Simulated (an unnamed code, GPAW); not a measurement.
# Polarisability and absorbance of two-dimensional CdIBr (model structure), part 2 of 2

Aim: how much light one layer of CdIBr (model structure) absorbs, and at which energies. The structure is a model built here, which may or may not match a known phase. The cell is first relaxed with the unnamed code.

GPAW 26.7.0; DFT, PBE, plane-wave PAW (GPAW data sets), scalar-relativistic, RPA, optical limit.

So far: Set-up; Relaxation.

## (3) Ground state

First the ground state: is it a metal or has it a gap?

This step: DFT, PBE, plane-wave PAW (GPAW data sets), scalar-relativistic, ground state (GPAW 26.7.0).

The cell differs from the one that the last finished run ended in (c 30.300 → 19.112 Å).

File gs.py:

```python
from ase import Atoms
from ase.dft.bandgap import bandgap
from gpaw import GPAW, PW, FermiDirac

atoms = Atoms(['I', 'Cd', 'Br'],
              cell=[[4.207388674278, 0.000000000029, 0.000000000000],
                    [2.103694337114, 3.643705475534, 0.000000000000],
                    [0.000000000000, 0.000000000000, 19.111666670000]],
              scaled_positions=[[0.000000000000, 1.000000000000, 0.585616330500],
                                [0.666666666667, 0.666666666667, 0.493425703000],
                                [0.333333333333, 0.333333333333, 0.414383669500]],
              pbc=[True, True, False])
atoms.calc = GPAW(mode=PW(400), xc='PBE', kpts={'size': (6, 6, 1), 'gamma': True},
                  occupations=FermiDirac(0.05), maxiter=150, txt='gs.txt')
print('energy (eV)', atoms.get_potential_energy())
print('Fermi level (eV)', atoms.calc.get_fermi_level())
print('valence electrons', atoms.calc.get_number_of_electrons())
print('gap (eV)', bandgap(atoms.calc, output=None)[0])
print('direct gap (eV)', bandgap(atoms.calc, direct=True, output=None)[0])
atoms.calc.write('gs.gpw')
```

The run is started by

```
OMP_NUM_THREADS=1 python gs.py
```

Numbers of over 12 decimals in the logs are rounded to 6 here.

The log of the run:

```text
__  _  _
 | _ |_)|_||  |
 |__||  | ||/\| - 26.7.0

Versions:
  Python: 3.12.14
  ASE:    3.29.0
  Numpy:  2.5.5
  Scipy:  1.18.1
  Libxc:  7.0.0

Input parameters:
  mode=PW(ecut=400.0),
  kpts=MonkhorstPack(size=(6, 6, 1), gamma=True),
  maxiter=150,
  occupations=Occupations(name='fermi-dirac', width=0.05, fixmagmom=False),
  xc=XC(name='PBE')

Diagonalizing LCAO Hamiltonian
Converting LCAO to pw mode

         I

             Cd

       Br

Atoms  # Å, Bohr magnetons
|   | symbol |        x |        y |         z |    initial magnetic moments |
| 0 |      I | 2.103694 | 3.643705 | 11.192104 | ( 0.0000,  0.0000,  0.0000) |
| 1 |     Cd | 4.207389 | 2.429137 |  9.430188 | ( 0.0000,  0.0000,  0.0000) |
| 2 |     Br | 2.103694 | 1.214568 |  7.919563 | ( 0.0000,  0.0000,  0.0000) |

Unit cell  # Å
| periodic |        x |        y |         z |   lengths |    angles |
|      yes | 4.207389 | 0.000000 |  0.000000 |  4.207389 | 90.000000 |
|      yes | 2.103694 | 3.643705 |  0.000000 |  4.207389 | 90.000000 |
|       no | 0.000000 | 0.000000 | 19.111667 | 19.111667 | 60.000000 |

Number of symmetries: 6
Symmetry operations  # r_c * U_cc + t_c -> r_c
|   | kind |            matrix            |
| 0 |  E   |  1, 0, 0,  0, 1, 0,  0, 0, 1 |
| 1 |  σ   |  1,-1, 0,  0,-1, 0,  0, 0, 1 |
| 2 |  σ   |  0, 1, 0,  1, 0, 0,  0, 0, 1 |
| 3 |  C3  |  0,-1, 0,  1,-1, 0,  0, 0, 1 |
| 4 |  C3  | -1, 1, 0, -1, 0, 0,  0, 0, 1 |
| 5 |  σ   | -1, 0, 0, -1, 1, 0,  0, 0, 1 |

BZ-sampling:
  Number of BZ points: 36
  Number of IBZ points: 7

  Monkhorst-Pack size: [6, 6, 1]
  Monkhorst-Pack shift: [0.083333, 0.083333, 0.0]

K-points  # in reciprocal-cell coordinates
|   |                                coordinates |     weight |
| 0 | (  0.00000000,   0.00000000,   0.00000000) | 0.02777778 |
| 1 | (  0.16666667,   0.16666667,   0.00000000) | 0.16666667 |
| 2 | (  0.33333333,  -0.33333333,   0.00000000) | 0.05555556 |
| 3 | (  0.33333333,   0.16666667,   0.00000000) | 0.16666667 |
| 4 | (  0.33333333,   0.33333333,   0.00000000) | 0.16666667 |
| 5 | (  0.50000000,   0.33333333,   0.00000000) | 0.33333333 |
| 6 | (  0.50000000,   0.50000000,   0.00000000) | 0.08333333 |

Plane wave coefficients: 5361
Cutoff: 400.0 eV

Spin-components: 1 (collinear spins)
Bands:           17
Projectors:      16
Spin-degeneracy: 2
Datatype:        complex128

Parallelization:
  kpt:    1
  domain: 1
  band:   1

Density:
  Valence electrons: 26.0
  Components: 1
  Grid points: [20 20 90]
  Charge: 0.0  # |e|

Potential:
  Grid points: [20 20 90]

species:
  I:
    name:    Iodine
    id:
    Z:       53.0
    valence: 7
    core:    46
    charge:  0.0  # [|e|]
    compensation charges:
      type: gauss
      rc: 0.37  # [Å]
      lmax: 2
    cutoffs:
      filter: 2.06  # [Å]
      core: 2.90  # [Å]
    projectors
    | kind |    occ | energy [eV] | rcut [Å] |
    |   5s |  2.000 |     -17.382 |    1.164 |
    |   5p |  5.000 |      -7.088 |    1.164 |
    |    s |        |       9.829 |    1.164 |
    |    p |        |      20.123 |    1.164 |
    |    d |        |       0.000 |    1.164 |

    Using partial waves for I as LCAO basis

  Cd:
    name:    Cadmium
    id:
    Z:       48.0
    valence: 12
    core:    36
    charge:  0.0  # [|e|]
    compensation charges:
      type: gauss
      rc: 0.38  # [Å]
      lmax: 2
    cutoffs:
      filter: 2.12  # [Å]
      core: 2.62  # [Å]
    projectors
    | kind |    occ | energy [eV] | rcut [Å] |
    |   5s |  2.000 |      -5.655 |    1.191 |
    |   5p |  0.000 |      -1.186 |    1.228 |
    |   4d | 10.000 |     -11.739 |    1.164 |
    |    s |        |      21.556 |    1.191 |
    |    p |        |      26.026 |    1.228 |
    |    d |        |      15.473 |    1.164 |

    Using partial waves for Cd as LCAO basis

  Br:
    name:    Bromine
    id:
    Z:       35.0
    valence: 7
    core:    28
    charge:  0.0  # [|e|]
    compensation charges:
      type: gauss
      rc: 0.35  # [Å]
      lmax: 2
    cutoffs:
      filter: 1.98  # [Å]
      core: 2.38  # [Å]
    projectors
    | kind |    occ | energy [eV] | rcut [Å] |
    |   4s |  2.000 |     -20.121 |    1.111 |
    |   4p |  5.000 |      -7.861 |    1.111 |
    |    s |        |       7.091 |    1.111 |
    |    p |        |      19.351 |    1.111 |
    |    d |        |       0.000 |    1.111 |

    Using partial waves for Br as LCAO basis

Reference energy: -416616.161732  # eV

eigensolver:
  PPCG
  Converge bands: occupied
  niter=2

density mixing:
  MSR1-Mixer
  Pratt-step length: 0.05
  Maximum mixing coefficient: 0.75
  Old densities: 10
  SVD Regularization: 0.005
  Good broyden scale: 1.0
  Trust region scale: 1.0
  Backstep threshold: 4.0
  History deletion threshold: 6.0
  Fourier metric: weight=20.0, sigma=0.015

occupation numbers:
  Fermi-Dirac:
    width: 0.0500  # eV

poisson solver:
  ecut: 3200.0  # eV

xc functional:
  name: PBE with 2 nearest neighbor stencil

convergence criteria:
- Maximum [total energy] change in last 3 cyles: 0.0005 eV / valence electron
- Maximum integral of absolute [dens]ity change: 0.0001 electrons / valence electron
- Maximum integral of absolute [eigenst]ate change: 4e-08 eV^2 / valence electron
maximum number of iterations: 150

SCF iterations
|iter     |      energy | eigst |  dens |
|iter:   1||   -6.560693 | -0.92 |       |
|iter:   2||   -6.455038 | -2.53 | -1.26 |
|iter:   3||   -6.115344 | -1.40 | -1.30 |
|iter:   4||   -6.113713 | -3.00 | -1.86 |
|iter:   5||   -6.112542c| -3.33 | -2.26 |
|iter:   6||   -6.111002c| -3.94 | -2.46 |
|iter:   7||   -6.111013c| -5.65 | -3.31 |
|iter:   8||   -6.111015c| -6.70 | -3.81 |
|iter:   9||   -6.111015c| -7.65c| -4.31c|

Converged in 9 steps
Energy contributions relative to reference atoms: (reference = -416616.161732)

Energy contributions:
  Kinetic:          21.635710
  Coulomb:         -19.866850
  Zero:              0.106790
  External:          0.000000
  Xc:               -7.986664
  Entropy:          -0.000000
  Spinorbit:         0.000000
  ----------------------------
  Free energy:      -6.111015
  Extrapolated:     -6.111015

dipole moment: (-30.286756, -17.486067, 0.035932)  # |e|*Ang

Fermi level: -1.977
Eigenvalues  # (at kpt = [0.000, 0.000, 0.000])
| band index |      eig [eV] | occ [0-2] |
|          0 |       -17.351 |     2.000 |
|        ... |               |           |
|          5 |       -10.719 |     2.000 |
|          6 |       -10.719 |     2.000 |
|          7 |        -6.795 |     2.000 |
|          8 |        -4.546 |     2.000 |
|          9 |        -4.546 |     2.000 |
|         10 |        -4.512 |     2.000 |
|         11 |        -3.481 |     2.000 |
|         12 |        -3.481 |     2.000 |
|         13 |        -0.936 |     0.000 |
|         14 |         1.155 |     0.000 |
|         15 |         3.246 |     0.000 |
|         16 |         3.246 |     0.000 |

Gap: 2.545 eV
Transition (v -> c):
  (s=0, k=0, n=12, [0.00, 0.00, 0.00]) -> (s=0, k=0, n=13, [0.00, 0.00, 0.00])
No difference between direct/indirect transitions
vacuum-level: 2.975  # V

--- standard output ---
energy (eV) -6.111015
Fermi level (eV) -1.976722
valence electrons 26.0
gap (eV) 2.544755
direct gap (eV) 2.544755
```

Read-outs, printed or worked out from the files:

```
energy                 : -6.111 eV
Fermi energy           : -1.977 eV
gap on the k-mesh      : 2.545 eV
direct gap on the mesh : 2.545 eV
electrons              : 26
```

There is a gap, 2.54 eV on this mesh (points off the mesh can give less), so no carriers' term is needed.

## (4) Bands for the response

The response needs many more empty bands than the density does.

This step: DFT, PBE, plane-wave PAW (GPAW data sets), scalar-relativistic, bands at fixed density (GPAW 26.7.0).

File nscf.py:

```python
from ase.dft.bandgap import bandgap
from gpaw import GPAW, FermiDirac

calc = GPAW('gs.gpw').fixed_density(kpts={'size': (18, 18, 1), 'gamma': True}, nbands=63, convergence={'bands': 57},
                                    occupations=FermiDirac(0.001), txt='nscf.txt')
print('gap (eV)', bandgap(calc, output=None)[0])
print('direct gap (eV)', bandgap(calc, direct=True, output=None)[0])
print('top band over the Fermi level (eV)', min(calc.get_eigenvalues(kpt=k)[56] for k in range(len(calc.get_ibz_k_points()))) - calc.get_fermi_level())
calc.write('full.gpw', mode='all')
```

The run is started by

```
OMP_NUM_THREADS=1 python nscf.py
```

The log of the run:

```text
Diagonalizing LCAO Hamiltonian
Converting LCAO to pw mode
convergence criteria:
- Maximum integral of absolute [eigenst]ate change: 4e-08 eV^2 / valence electron
maximum number of iterations: 150

SCF iterations
|iter     |      energy | eigst |  dens |
|iter:   1||             | +3.53 |       |
|iter:   2||             | +2.14 |       |
|iter:   3||             | +1.17 |       |
|iter:   4||             | -0.08 |       |
|iter:   5||             | -1.14 |       |
|iter:   6||             | -2.01 |       |
|iter:   7||             | -2.76 |       |
|iter:   8||             | -3.51 |       |
|iter:   9||             | -4.20 |       |
|iter:  10||             | -4.94 |       |
|iter:  11||             | -5.63 |       |
|iter:  12||             | -6.29 |       |
|iter:  13||             | -6.84 |       |
|iter:  14||             | -7.29 |       |
|iter:  15||             | -7.65c|       |
SCF steps: 15
  __  _  _
 | _ |_)|_||  |
 |__||  | ||/\| - 26.7.0

Versions:
  Python: 3.12.14
  ASE:    3.29.0
  Numpy:  2.5.5
  Scipy:  1.18.1
  Libxc:  7.0.0

Input parameters:
  mode=PW(ecut=400.0),
  convergence={'bands': 57},
  gpts=array([20, 20, 90]),
  kpts=MonkhorstPack(size=(18, 18, 1), gamma=True),
  maxiter=150,
  nbands=63,
  occupations=Occupations(name='fermi-dirac', width=0.001, fixmagmom=False),
  parallel={},
  xc=XC(name='PBE')

--- standard output ---
gap (eV) 2.544755
direct gap (eV) 2.544755
top band over the Fermi level (eV) 17.074562
```

## (5) Dielectric function, RPA

Local fields let the induced charge screen the field inside the cell, which as a rule lowers ε, most along directions where the density is uneven.

This step: DFT, PBE, plane-wave PAW (GPAW data sets), scalar-relativistic, RPA, optical limit (GPAW 26.7.0).

File df.py:

```python
from gpaw.response.df import DielectricFunction

df = DielectricFunction('full.gpw', frequencies={'type': 'nonlinear', 'domega0': 0.03, 'omega2': 8},
                        ecut=50,
                        eta=0.2,
                        nbands=57,
                        truncation='2D',
                        txt='df.txt')
for direction in ['x', 'z']:
    df.get_polarizability(xc='RPA', direction=direction, filename=f'df_{direction}.csv')
```

The run is started by

```
OMP_NUM_THREADS=1 python df.py
```

The log of the run:

```text
Using integrator: PointIntegrator
NonLinearFrequencyDescriptor(from 0.000 to 34.562 eV, 414 points)
Nonperiodic BCs:  [False False  True]
Using integrator: PointIntegrator
NonLinearFrequencyDescriptor(from 0.000 to 34.562 eV, 414 points)
Nonperiodic BCs:  [False False  True]

Calculating chi0 body with:
    Ground state adapter containing:
    Number of spins: 1
    Number of kpoints: 324
    Number of irreducible kpoints: 37
    Number of completely occupied states: 13
    Number of partially occupied states: 13

    Linear response parametrization:
    q_c: [0.0, 0.0, 0.0]
    Number of frequency points: 414
    Planewave cutoff: 50.0
    Number of bands: 57
    Number of planewaves: 257
    Broadening (eta): 0.2

Integrating chi0 body.

Symmetries of q_c:
    Direct symmetries (Uq -> q): 6
    Indirect symmetries (TUq -> q): 6
In total 12 allowed symmetries.

37 groups of equivalent kpoints. 88.580247% reduction.

Integral kind: spectral function

Calculating chi0 optical extensions with:
    Ground state adapter containing:
    Number of spins: 1
    Number of kpoints: 324
    Number of irreducible kpoints: 37
    Number of completely occupied states: 13
    Number of partially occupied states: 13

    Linear response parametrization:
    Number of frequency points: 414
    Planewave cutoff: 50.0
    Number of bands: 57
    Number of planewaves: 257
    Broadening (eta): 0.2
Integrating chi0 head and wings.

Symmetries of q_c:
    Direct symmetries (Uq -> q): 6
    Indirect symmetries (TUq -> q): 6
In total 12 allowed symmetries.

37 groups of equivalent kpoints. 88.580247% reduction.

Integral kind: spectral function wings
```

Read-outs, printed or worked out from the files:

```
static polarisability along x : 1.828 Å
strongest absorbance peak     : 5.753 eV
peak absorbance               : 12.25 %
```

Values under the direct gap are tails of Lorentzian lines. Table of absorbance of the free sheet, E ∥ x by photon energy; read off at these points:

photon energy (eV), absorbance of the free sheet, E ∥ x (%) and a bar:
```
     0.00        0.0 
     0.50        0.0 
     1.00        0.0 
     1.50        0.0 
     2.00        0.1 
     2.50        0.4 #
     3.00        1.1 ###
     3.50        2.3 ######
     4.00        3.4 ########
     4.50        6.5 ################
     5.00        7.7 ###################
     5.50       10.5 ##########################
     5.77       12.2 ##############################
     6.00        9.8 ########################
     6.50        7.2 ##################
     7.00        7.9 ###################
     7.50        8.1 ####################
     8.00        8.7 #####################
     8.15        8.7 #####################
     8.50        7.3 ##################
     9.00        7.6 ###################
     9.22        8.2 ####################
     9.50        7.7 ###################
    10.00        6.5 ################
    10.50        5.7 ##############
    11.00        5.7 ##############
    11.50        5.4 #############
    12.00        4.5 ###########
    12.50        4.9 ############
    13.00        4.4 ###########
    13.50        4.3 ###########
    14.00        4.4 ###########
    14.50        4.5 ###########
    15.00        4.5 ###########
    15.50        3.7 #########
    16.00        3.3 ########
    16.50        3.1 ########
    17.00        3.0 #######
```

Values under the direct gap are tails of Lorentzian lines. Im polarisability per area against photon energy; read off at these points:

| photon energy (eV) | E ∥ x (Å) | E ∥ z (Å) |
| --- | --- | --- |
| 0.0 | 0 | 0 |
| 1.0 | 0.0277 | 8.8e-4 |
| 2.0 | 0.0905 | 0.00198 |
| 3.0 | 0.571 | 0.00424 |
| 4.0 | 1.37 | 0.0240 |
| 4.7 | 2.90 | 0.0301 |
| 5.0 | 2.61 | 0.0356 |
| 5.7 | 3.82 | 0.0222 |
| 6.0 | 2.86 | 0.0355 |
| 7.0 | 1.93 | 0.0816 |
| 8.0 | 1.87 | 0.108 |
| 9.0 | 1.43 | 0.183 |
| 10.0 | 1.09 | 0.168 |
| 11.0 | 0.866 | 0.207 |
| 12.0 | 0.619 | 0.414 |
| 13.0 | 0.551 | 0.483 |
| 14.0 | 0.519 | 0.414 |
| 15.0 | 0.491 | 0.409 |
| 16.0 | 0.335 | 0.576 |
| 16.7 | 0.295 | 0.787 |
| 17.0 | 0.283 | 0.738 |

The Re polarisability per area by photon energy:

```csv
photon energy (eV),E ∥ x (Å),E ∥ z (Å)
0,1.83,0.375
1,1.89,0.377
2,2.15,0.384
3,2.63,0.398
4,2.59,0.419
5,1.68,0.422
6,-0.442,0.470
7,0.0125,0.478
8,-0.252,0.499
9,-0.288,0.483
10,-0.677,0.483
11,-0.550,0.561
12,-0.509,0.616
13,-0.463,0.475
14,-0.391,0.350
15,-0.444,0.440
16,-0.384,0.458
17,-0.298,0.165
```

The most distinct maxima of the absorbance of the free sheet, E ∥ x lie at 5.77 and 8.15 eV, the highest at 5.77 eV. 

## (6) Results

| Property | Result |
| --- | --- |
| static polarisability along x | 1.83 Å |
| strongest absorbance peak | 5.75 eV |
| peak absorbance | 12.3 % |

In words: At this level (PBE, RPA) the CdIBr sheet has a static in-plane polarisability of 1.83 Å and absorbs 0.2 % of green light at normal incidence. In the base run the highest peak of the absorbance is 12.3 % of normally incident light, at 5.75 eV (E ∥ x, up to 17 eV). On the mesh the gap is 2.54 eV and the least direct gap 2.54 eV. Excitons and phonon-assisted transitions are missing; PBE gaps are as a rule too small, which pulls the onset down and the polarisability up. Spin-orbit coupling is left out although heavy atoms are present. The sum runs over mesh points, so small or evenly spaced maxima can still be ripples of the mesh. The curves end at 17 eV, about where the summed bands run out. GPAW gives the polarisability directly, with the Coulomb interaction cut off across the sheet. In this version of GPAW the matrix elements of the optical limit are incomplete, which can lower ε − 1 by up to a tenth where first-row anions or d states rule, and shift it by more in d metals. Besides steps told in other documents, this task had 1 step that the program refused or didn't finish; those not told in a step above aren't shown.

[Machine, clock and banner lines and Python warnings are left out of the logs.]

[Logs are printed without paths, hosts, clocks, repeated set-up lines and the standing remarks that a program may print on its own settings, such as how far it seeks lower states.]

[Hosts, paths, dates, database ids (printed as entryN), source tags and the programs' standing remarks are cut or masked in the printed files.]
